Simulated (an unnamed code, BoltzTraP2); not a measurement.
# Band extrema and thermoelectric coefficients of CaC2

Wanted: the gap, valleys, effective masses and constant-relaxation-time transport of CaC2.

Method: DFT LDA, scalar-relativistic, plane waves, PAW, in the unnamed code.

### 1. The structure

It takes space group R-3m (No. 166, trigonal). Conventional cell: a = 3.889 Å, b = 3.889 Å, c = 11.862 Å, α = 90.00°, β = 90.00°, γ = 120.00°. Ca has 6 C at 2.62 Å nearest. Nearest to C lie 1 C at 1.26 Å and 3 Ca at 2.62 Å. Farther neighbours are not listed.

### 2. A first look on a coarse mesh

A coarse mesh with broad smearing shows cheaply whether there is a gap and how far the cell is from rest. The later settings follow from it.

The input, input.yaml:

```yaml
crystal:
  lattice:
    - [1.944398, 1.122599, 3.953875]
    - [-1.944398, 1.122599, 3.953875]
    - [0.0, -2.245197, 3.953875]
  atoms:
    - { symbol: Ca, position: [1.0, 0.0, 0.0] }
    - { symbol: C, position: [0.552915, 0.552915, 0.552915] }
    - { symbol: C, position: [0.447085, 0.447085, 0.447085] }
kpoints:
  mp_grid: { grid: [6, 6, 6] }
hamiltonian:
  xc: lda
scf:
  occupations: { method: gaussian, width: 0.1 }
output:
  forces: true
  stress: true
  eigenvalues: true
```

Command:

```
dft run input.yaml --threads 2 --pin off --max-ram 5120MiB --backend cpu --events-out ev --progress --plain --runs-dir out
```

Numbers of over 12 decimals in the logs are rounded to 6 here.

The program printed:

```text
Engine: dft, aarch64-unknown-linux-gnu
Pseudopotentials: kind: paw
Pseudopotential: Ca, paw, valence charge 10, recommended cutoff 420 eV (normal), Ca.paw
Pseudopotential: C, paw, valence charge 4, recommended cutoff 420 eV (normal), C.paw
Functional definition: SPW92
  exchange = slater_x
  correlation = pw_c
Crystal: 3 atoms, lattice volume = 51.783 Å³
Basis set: ecut = 420 eV, 1009 PW (Γ)
Bands: 13, of which v1, the nominal top of the filled ones, is band 9 counted from 1 (8 counted from 0)
Symmetry: 12 space group operations
Space group: R-3m (ITA 166), of the structure as read, at distance tolerance 3.7e-5 Å
k-points: 32 of 216
Non-local potential: Ca, projectors of the file, l = 0: 3, l = 1: 2, l = 2: 2
Non-local potential: C, projectors of the file, l = 0: 2, l = 1: 2, l = 2: 1
PAW form: soft (Blöchl's): semilocal exchange-correlation on the pseudo side does not see the compensation charge
PAW frozen core: Ca, regenerated for the run's functional, and the local potential with it (the file was generated under x = pbe(κ = 0.804, μ = 0.219515), c = pbe(β = 0.066725))
PAW frozen core: C, regenerated for the run's functional, and the local potential with it (the file was generated under x = pbe(κ = 0.804, μ = 0.219515), c = pbe(β = 0.066725))
PAW one-centre angular grid: Ca, 110 points (default); XC on 64 Gauss nodes
PAW one-centre angular grid: C, 110 points (default); XC on 64 Gauss nodes
Initial density: superposition of atomic densities (neutral atoms: chi_scale 0, normalization atom), corrected by the library's trained network
Initial wavefunctions: pseudopotential atomic-orbital guess
Functional: x = slater, c = lda
SCF iter   1: F=—  HF=-2258.126090 eV  |F-HF|=—  |Δ(HF+E_count)|=         —  Δρ=7.23e-3  dr2=2.96e-2  ethr=1.77e-3  ⟨swp⟩=6.2  Hψ=2709  notcnv=0
preconditioner: auto → none  [insulator: Δε(μ)=2.442 eV  Ē_g=14.828 eV  σ=0.100 eV  W_gap=1.00  n_scr=14 (ndim 8)  ℏωp=20.6 eV  f_vac=0.000  D(μ)=0.00/eV (n_scr^D=0)  ε∞_Penn≈2.9]
SCF iter   2: F=—  HF=-2258.115770 eV  |F-HF|=—  |Δ(HF+E_count)|=   1.03e-2  Δρ=2.70e-3  dr2=2.72e-3  ethr=1.65e-4  ⟨swp⟩=2.5  Hψ=852  notcnv=0
SCF iter   3: F=—  HF=-2258.114863 eV  |F-HF|=—  |Δ(HF+E_count)|=   9.07e-4  Δρ=6.38e-4  dr2=8.18e-5  ethr=1.51e-5  ⟨swp⟩=2.1  Hψ=556  notcnv=0
SCF iter   4: F=—  HF=-2258.114841 eV  |F-HF|=—  |Δ(HF+E_count)|=   2.21e-5  Δρ=1.43e-4  dr2=2.03e-5  ethr=4.54e-7  ⟨swp⟩=2.3  Hψ=607  notcnv=0
iter 5 did not close the SCF: its close was put off for the readings that it lacked (scf_convergence_deferred on its scf_iter line)
SCF iter   5: F=-2258.114834 eV  HF=-2258.114834 eV  |F-HF|=4.07e-8  |Δ(HF+E_count)|=   6.74e-6  Δρ=2.05e-5  dr2=8.17e-8  ethr=1.13e-7  ⟨swp⟩=2.0  Hψ=544  notcnv=0
SCF iter   6: F=-2258.114834 eV  HF=-2258.114834 eV  |F-HF|=1.58e-9  |Δ(HF+E_count)|=   3.19e-8  Δρ=4.79e-6  dr2=5.33e-9  ethr=4.54e-10  ⟨swp⟩=3.3  Hψ=1909  notcnv=0
SCF 1 converged in 6 iterations: F = -2258.114834 eV  dr2 = 5.33e-9
  greatest PAW one-centre occupation: 0.996 electrons in one spin orbital (limit 2), on the Ca atom at site 0 (counted from 0), in its partial waves of l = 0
SCF converged after 6 iterations
Free energy (F): -2258.114834 eV
Harris-Foulkes:  -2258.114834 eV  (|F-HF|=1.58e-9)
Internal energy: -2258.114834 eV  (E = F + TS)
E sigma→0 (E₀):  -2258.114834 eV
Fermi energy:    5.181512 eV
--- Per-component energies (eV) ---
  E_band       = -168.127292
  E_kinetic    = 448.585211
  E_local      = -1016.485590  (includes V_loc(G=0)·N_el)
  E_nonlocal   = 125.024190
  E_hartree    = 319.770413
  E_xc         = -227.965759
  E_vxc        = -285.101371  (∫ρ·V_xc dr)
  E_paw        = -998.765203  (= ΣΔE_a)
  E_vpaw       = -79.691578  (= ΣTr[D̂ρ^β])
  E_aug_tail   = 0.000011  (compensation charges beyond the density's cutoff)
  E_ewald      = -908.686939
  E_core_change = 0.408831  (= ΣΔE_core)
  E_smearing   = -0.000000  (= −TS)
  E_closure    = 0.000000  (closes the sum)
  Σ components = -2258.114834   (vs F -2258.114834, Δ=0.00e0)
--- Forces (eV/Å), atoms counted from 1 ---
  atom   1  Ca    -0.00000000     0.00000000     0.00000000
  atom   2  C      0.00000000    -0.00000002    -0.39040625
  atom   3  C      0.00000000     0.00000002     0.39040625
  max |Σ_I F_I| component: 9.25e-17 eV/Å
--- Stress (GPa, compression-positive) ---
       -4.829330       0.000000      -0.000000
        0.000000      -4.829330      -0.000000
       -0.000000      -0.000000      -6.318853
  P = ⅓ Tr σ = -5.3258 GPa (-53.258 kbar)
--- Band table (eV; the first three rows and the last of 32) ---
  k-point 0: bands = [... 5 lower, 1.1135, 1.2002, 3.1183, 3.1183, 6.9543, 6.9543, 8.0438, 9.3279]
  k-point 1: bands = [... 5 lower, 0.7062, 1.4657, 2.8162, 2.9092, 7.2248, 7.3196, 8.5428, 9.3367]
  k-point 2: bands = [... 5 lower, 0.2747, 1.3548, 2.5504, 2.6530, 7.9032, 8.2413, 9.2406, 9.7862]
  k-point 31: bands = [... 5 lower, -1.1254, 2.4321, 2.4321, 3.9131, 9.4463, 9.5287, 9.7299, 9.7299]
```

It took 0.81 s on 2 threads of Arm Neoverse V1, shared host; peak memory 0.28 GiB.

The column dr2 measures how far the density is from self-consistency, as an energy; F and HF (Harris–Foulkes) agree once it is small.

Numbers from this step:

* free energy: -2258.1148 eV
* pressure: -5.326 GPa
* energy per atom: -752.7049 eV
* volume per atom: 17.26 Å³
* VBM k: -0.5, -0.5, -0.5
* CBM k: 0, -0.5, -0.5
* gap on the ground-state mesh: 2.541 eV
* direct gap on the ground-state mesh: 3.836 eV

Force by atom:

| atom | x (eV/Å) | y (eV/Å) | z (eV/Å) | size |
| --- | --- | --- | --- | --- |
| Ca1 | 0.000 | 0.000 | 0.000 | 0.000 |
| C2 | 0.000 | 0.000 | -0.390 | 0.390 |
| C3 | 0.000 | 0.000 | 0.390 | 0.390 |

The cell starts stretched (-5.3 GPa), and the mesh shows a gap of 2.54 eV.

### 3. Relaxing the structure

Gaps and masses hang on the geometry, which is therefore relaxed at this level first.

input.yaml, the sections that differ from step 2:

```yaml
kpoints:
  mp_grid: { grid: [9, 9, 9] }
scf:
  occupations: { method: gaussian, width: 0.02 }
relax:
  adjacent_minimum: "off"
  f_tol: 0.005
  max_steps: 80
  cell: { stress_tol: 0.05 }
# crystal, hamiltonian, output: as in step 2
```

The program printed:

```text
[...]
Crystal: 3 atoms, lattice volume = 51.783 Å³
Basis set: ecut = 420 eV, 1009 PW (Γ)
Bands: 13, of which v1, the nominal top of the filled ones, is band 9 counted from 1 (8 counted from 0)
Symmetry: 12 space group operations
[...]
k-points: 85 of 729
[...]
SCF iter   1: F=—  HF=-2258.126139 eV  |F-HF|=—  |Δ(HF+E_count)|=         —  Δρ=7.22e-3  dr2=2.96e-2  ethr=1.77e-3  ⟨swp⟩=6.7  Hψ=7606  notcnv=0
[...]
SCF iter   6: F=-2258.114892 eV  HF=-2258.114892 eV  |F-HF|=1.42e-9  |Δ(HF+E_count)|=   3.66e-8  Δρ=4.67e-6  dr2=5.00e-9  ethr=4.76e-10  ⟨swp⟩=3.0  Hψ=4424  notcnv=0
SCF 1 converged in 6 iterations: F = -2258.114892 eV  dr2 = 5.00e-9
[...]
relax step   1: F+E_penalty+E_count = -2258.11489226 eV  Δ(F+E_penalty+E_count) = +0.000e0 eV  max|allowed force component| = 3.904e-1 eV/Å  Δτ_max = 0.0000 Å  P = -5.325 GPa  Ω = 51.783 Å³  (6 SCF iters, dr2 threshold 1.00e-7 eV, accepted)
Crystal: 3 atoms, lattice volume = 44.928 Å³
Basis set: ecut = 420 eV, 889 PW (Γ)
[...]
iter 1 solved again at ethr=4.73e-4 eV; its pass at ethr=3.10e-3 eV (dr2=8.51e-2 eV) is discarded
[...]
SCF iter   6: F=-2258.162774 eV  HF=-2258.162774 eV  |F-HF|=4.76e-9  |Δ(HF+E_count)|=   2.51e-8  Δρ=4.45e-6  dr2=7.26e-9  ethr=1.63e-9  ⟨swp⟩=3.2  Hψ=4235  notcnv=0
SCF 2 converged in 6 iterations: F = -2258.162774 eV  dr2 = 7.26e-9
relax step   2: F+E_penalty+E_count = -2258.16277402 eV  Δ(F+E_penalty+E_count) = -4.788e-2 eV  max|allowed force component| = 4.019e-1 eV/Å  Δτ_max = 0.0228 Å  P = +3.747 GPa  Ω = 44.928 Å³  energy of the carried Pulay correction = +1.128e-2 eV  (6 SCF iters, dr2 threshold 3.00e-7 eV, accepted)
Crystal: 3 atoms, lattice volume = 47.873 Å³
Basis set: ecut = 420 eV, 943 PW (Γ)
[...]
SCF iter   6: F=-2258.191107 eV  HF=-2258.191107 eV  |F-HF|=1.33e-9  |Δ(HF+E_count)|=   1.11e-9  Δρ=2.73e-6  dr2=2.47e-9  ethr=4.62e-10  ⟨swp⟩=3.0  Hψ=3902  notcnv=0
SCF 3 converged in 6 iterations: F = -2258.191107 eV  dr2 = 2.47e-9
relax step   3: F+E_penalty+E_count = -2258.19110702 eV  Δ(F+E_penalty+E_count) = -2.833e-2 eV  max|allowed force component| = 1.358e-2 eV/Å  Δτ_max = 0.0128 Å  P = -0.458 GPa  Ω = 47.873 Å³  energy of the carried Pulay correction = +6.245e-3 eV  (6 SCF iters, dr2 threshold 3.00e-7 eV, accepted)
[...]
relax step   4: F+E_penalty+E_count = -2258.19214077 eV  Δ(F+E_penalty+E_count) = -1.034e-3 eV  max|allowed force component| = 4.256e-3 eV/Å  Δτ_max = 0.0009 Å  P = -0.044 GPa  Ω = 47.560 Å³  energy of the carried Pulay correction = +6.767e-3 eV  (6 SCF iters, dr2 threshold 3.00e-7 eV, accepted)
[...]
relax step   5: F+E_penalty+E_count = -2258.18740370 eV  Δ(F+E_penalty+E_count) = +4.737e-3 eV  max|allowed force component| = 7.119e-4 eV/Å  Δτ_max = 0.0000 Å  P = -0.186 GPa  Ω = 47.560 Å³  stress off target by 1.88e-1 GPa  SCF on the basis re-selected at this cell (its energy is not comparable with the rows above)  (6 SCF iters)
[...]
relax step   6: F+E_penalty+E_count = -2258.18770805 eV  Δ(F+E_penalty+E_count) = -3.044e-4 eV  max|allowed force component| = 1.474e-4 eV/Å  Δτ_max = 0.0005 Å  P = +0.004 GPa  Ω = 47.427 Å³  energy of the carried Pulay correction = +2.277e-4 eV  (6 SCF iters, dr2 threshold 8.82e-8 eV, accepted)
[...]
SCF iter   1: F=—  HF=-2258.187476 eV  |F-HF|=—  |Δ(HF+E_count)|=         —  Δρ=1.19e-5  dr2=1.02e-8  ethr=2.27e-6  ⟨swp⟩=3.3  Hψ=10541  notcnv=0
eigensolver tolerance schedule: the retry pair's looser diagonalisation over-reported the residual by 40134.85 of it (diagonalisation noise at an unbounded share of the residual, at the tolerance the schedule requests for it); recorded, not acted on — ethr = c·dr2/N_el stays at c = 1.0e-1
[...]
SCF iter   2: F=—  HF=-2258.187476 eV  |F-HF|=—  |Δ(HF+E_count)|=   1.49e-7  Δρ=5.78e-6  dr2=2.08e-9  ethr=5.65e-11  ⟨swp⟩=3.6  Hψ=2468  notcnv=0
[...]
SCF iter   8: F=-2258.187476 eV  HF=-2258.187476 eV  |F-HF|=4.55e-13  |Δ(HF+E_count)|=  4.55e-13  Δρ=5.53e-10  dr2=1.28e-16  ethr=1.00e-12  ⟨swp⟩=3.0  Hψ=3541  notcnv=0
SCF 7 converged in 8 iterations: F = -2258.187476 eV  dr2 = 1.28e-16
relax step   7: F+E_penalty+E_count = -2258.18747649 eV  Δ(F+E_penalty+E_count) = +2.316e-4 eV  max|allowed force component| = 3.424e-4 eV/Å  Δτ_max = 0.0000 Å  P = -0.000 GPa  Ω = 47.427 Å³  stress off target by 2.96e-3 GPa  SCF on the basis re-selected at this cell (its energy is not comparable with the rows above)  (8 SCF iters)
[...]
SCF converged after 8 iterations
Free energy (F): -2258.187476 eV
[...]
Internal energy: -2258.187476 eV  (E = F + TS)
E sigma→0 (E₀):  -2258.187476 eV
Fermi energy:    5.972178 eV
[...]
--- Forces (eV/Å), atoms counted from 1 ---
  atom   1  Ca     0.00000000     0.00000000    -0.00000000
  atom   2  C      0.00000000     0.00000000     0.00034243
  atom   3  C      0.00000000    -0.00000000    -0.00034243
  max |Σ_I F_I| component: 3.70e-17 eV/Å
--- Stress (GPa, compression-positive) ---
       -0.001482      -0.000000       0.000000
       -0.000000      -0.001482       0.000000
       -0.000000       0.000000       0.002959
  P = ⅓ Tr σ = -0.0000 GPa (-0.000 kbar)
--- Band table (eV; the first three rows and the last of 85) ---
  k-point 0: bands = [... 5 lower, 1.7083, 2.0478, 3.8586, 3.8586, 7.6544, 7.6544, 8.9556, 10.3218]
  k-point 1: bands = [... 5 lower, 1.5453, 2.1296, 3.6721, 3.7378, 7.8042, 7.8436, 9.2259, 10.2968]
  k-point 2: bands = [... 5 lower, 1.2270, 2.1606, 3.3790, 3.4639, 8.1859, 8.3603, 9.7917, 10.4647]
  k-point 84: bands = [... 5 lower, -0.4371, 2.9332, 3.0589, 4.6411, 9.9955, 10.4715, 10.5243, 10.8095]
--- Relaxed structure (5 steps of the walk, 5 accepted, 2 SCFs on fresh bases) ---
  F+E_penalty+E_count = -2258.18747649 eV   max|allowed force component| = 3.424e-4 eV/Å   (the final SCF, on the basis selected at the relaxed cell)
  cell:  # Å, volume = 47.4267 Å³
    - [1.885142, 1.088387, 3.852510]
    - [-1.885142, 1.088387, 3.852510]
    - [0, -2.176774, 3.852511]
  atoms:
    - { symbol: Ca, position: [1.0, 5.551115123125783e-17, -5.551115123125783e-17] }
    - { symbol: C, position: [0.553870, 0.553870, 0.553870] }
    - { symbol: C, position: [0.446130, 0.446130, 0.446130] }
```

Wall time 14 s (2 threads); peak memory 0.35 GiB; 27 s of CPU time.

Relaxation path:

```
step  energy less that of the first step (eV)  largest force component (eV/Å)  pressure (GPa)  volume (Å³)
   1                                   0.0000                          0.3904           -5.33        51.78
   2                                  -0.0479                          0.4019            3.75        44.93
   3                                  -0.0762                          0.0136           -0.46        47.87
   4                                  -0.0772                          0.0043           -0.04        47.56
  5*                                  -0.0725                          0.0007           -0.19        47.56
   6                                  -0.0728                          0.0001            0.00        47.43
  7*                                  -0.0726                          0.0003            0.00        47.43
```

Relaxation steps marked * repeat the geometry before them on a plane-wave basis chosen anew for their cell, so energy and pressure can jump there.

The run keeps the 12 symmetry operations that it works with, so distortions that break them were not tested.

```
conventional cell, symmetrised  before   after  change
                         a (Å)   3.889   3.770  -3.0 %
                         b (Å)   3.889   3.770  -3.0 %
                         c (Å)  11.862  11.558  -2.6 %
              volume (Å³/atom)   17.26   15.81  -8.4 %
```

The atoms that moved most (Å, as changes of fractional coordinates times the final cell):

```csv
atom,dx,dy,dz,length
C2,0.000,0.000,0.011,0.011
C3,0.000,0.000,-0.011,0.011
```

The relaxed structure:

```
Ca C
1.0
     1.88514    1.08839    3.85251
    -1.88514    1.08839    3.85251
     0.00000   -2.17677    3.85251
Ca C
1 2
Direct
  0.00000 0.00000 0.00000
  0.55387 0.55387 0.55387
  0.44613 0.44613 0.44613
```

Numbers from this step:

```yaml
free_energy: -2258.1875 eV
pressure: -1.82e-6 GPa
energy_per_atom: -752.7292 eV
volume_per_atom: 15.81 Å³
vbm_k: 0.4444, 0.4444, 0.4444
cbm_k: 0, 0.4444, 0.4444
gap_on_the_ground_state_mesh: 2.529 eV
direct_gap_on_the_ground_state_mesh: 3.796 eV
```

The relaxation ends with a largest force component of 3.4e-4 eV/Å and a pressure of 0.00 GPa.

### 4. Relaxation

This relaxation starts from the cell in which the run before ended, with a plane-wave basis chosen for that cell.

input.yaml, the sections that differ from step 3:

```yaml
crystal:
  lattice:
    - [1.8851418929, 1.0883873417, 3.8525104603]
    - [-1.8851418929, 1.0883873417, 3.8525104603]
    - [0.0, -2.1767741962, 3.8525105979]
  atoms:
    - { symbol: Ca, position: [1.0, 0.0, 0.0] }
    - { symbol: C, position: [0.5538702774, 0.5538702774, 0.5538702774] }
    - { symbol: C, position: [0.4461297226, 0.4461297226, 0.4461297226] }
# kpoints, hamiltonian, scf, output, relax: as in step 3
```

The program printed:

```text
[...]
Crystal: 3 atoms, lattice volume = 47.427 Å³
Basis set: ecut = 420 eV, 925 PW (Γ)
Bands: 13, of which v1, the nominal top of the filled ones, is band 9 counted from 1 (8 counted from 0)
Symmetry: 12 space group operations
[...]
k-points: 85 of 729
[...]
--- Relaxed structure (1 steps of the walk, 1 accepted, 1 SCFs on fresh bases) ---
[...]
cell:  # Å, volume = 47.4267 Å³
    - [1.885142, 1.088387, 3.852510]
    - [-1.885142, 1.088387, 3.852510]
    - [0.0, -2.176774, 3.852511]
  atoms:
    - { symbol: Ca, position: [1.000000, -1.1102230246251565e-16, -5.551115123125783e-17] }
    - { symbol: C, position: [0.553870, 0.553870, 0.553870] }
    - { symbol: C, position: [0.446130, 0.446130, 0.446130] }
[key lines of the parts left out:]
SCF converged after 8 iterations
Free energy (F): -2258.187476 eV
Fermi energy:    5.972177 eV
P = ⅓ Tr σ = -0.0000 GPa (-0.000 kbar)
```

Run time: 4.2 s. Hardware: 2 threads; peak memory 0.34 GiB.

Little changed from the start: no atom moved by 0.005 Å and no cell edge by 0.1 %.

This step gave:

```yaml
pressure: -1.84e-6 GPa
```

### 5. Tighter thresholds

The runs that follow take small differences, which need a base closer to rest than an ordinary relaxation gives.

Edit input.yaml of step 4 so:

```diff
@@ -4,3 +4,3 @@
     - [-1.8851418929, 1.0883873417, 3.8525104603]
-    - [0.0, -2.1767741962, 3.8525105979]
+    - [0.0, -2.1767741963, 3.8525105979]
   atoms:
@@ -14,3 +14,3 @@
 scf:
-  occupations: { method: gaussian, width: 0.02 }
+  occupations: { method: fixed }
 output:
@@ -21,4 +21,4 @@
   adjacent_minimum: "off"
-  f_tol: 0.005
-  max_steps: 80
-  cell: { stress_tol: 0.05 }
+  f_tol: 0.001
+  max_steps: 60
+  cell: { stress_tol: 0.01 }
```

The program printed:

```text
[...]
Crystal: 3 atoms, lattice volume = 47.427 Å³
Basis set: ecut = 420 eV, 925 PW (Γ)
Bands: 13, of which v1, the nominal top of the filled ones, is band 9 counted from 1 (8 counted from 0)
Symmetry: 12 space group operations
[...]
k-points: 85 of 729
[...]
--- Relaxed structure (1 steps of the walk, 1 accepted, 1 SCFs on fresh bases) ---
[...]
cell:  # Å, volume = 47.4267 Å³
    - [1.885142, 1.088387, 3.852510]
    - [-1.885142, 1.088387, 3.852510]
    - [0.0, -2.176774, 3.852511]
  atoms:
    - { symbol: Ca, position: [1.0, 0.0, 0.0] }
    - { symbol: C, position: [0.553870, 0.553870, 0.5538702774] }
    - { symbol: C, position: [0.4461297226, 0.4461297226, 0.4461297226] }
[key lines of the parts left out:]
SCF converged after 6 iterations
Free energy (F): -2258.187476 eV
Fermi energy:    4.707958 eV
P = ⅓ Tr σ = -0.0000 GPa (-0.000 kbar)
```

Run time: 3.9 s. Hardware: 2 threads; peak memory 0.33 GiB; 7.4 s of CPU time.

Little changed from the start: no atom moved by 0.005 Å and no cell edge by 0.1 %.

This step gave:

- pressure: -1.59e-6 GPa

(Continued in part 2 of 4.)

[Launcher and loader lines and one remark on files are left out of these logs.]

[Logs are printed without paths, hosts, clocks, repeated set-up lines and the standing remarks that a program may print on its own settings, such as how far it seeks lower states.]

[Hosts, paths, dates, database ids (printed as entryN), source tags and the programs' standing remarks are cut or masked in the printed files.]
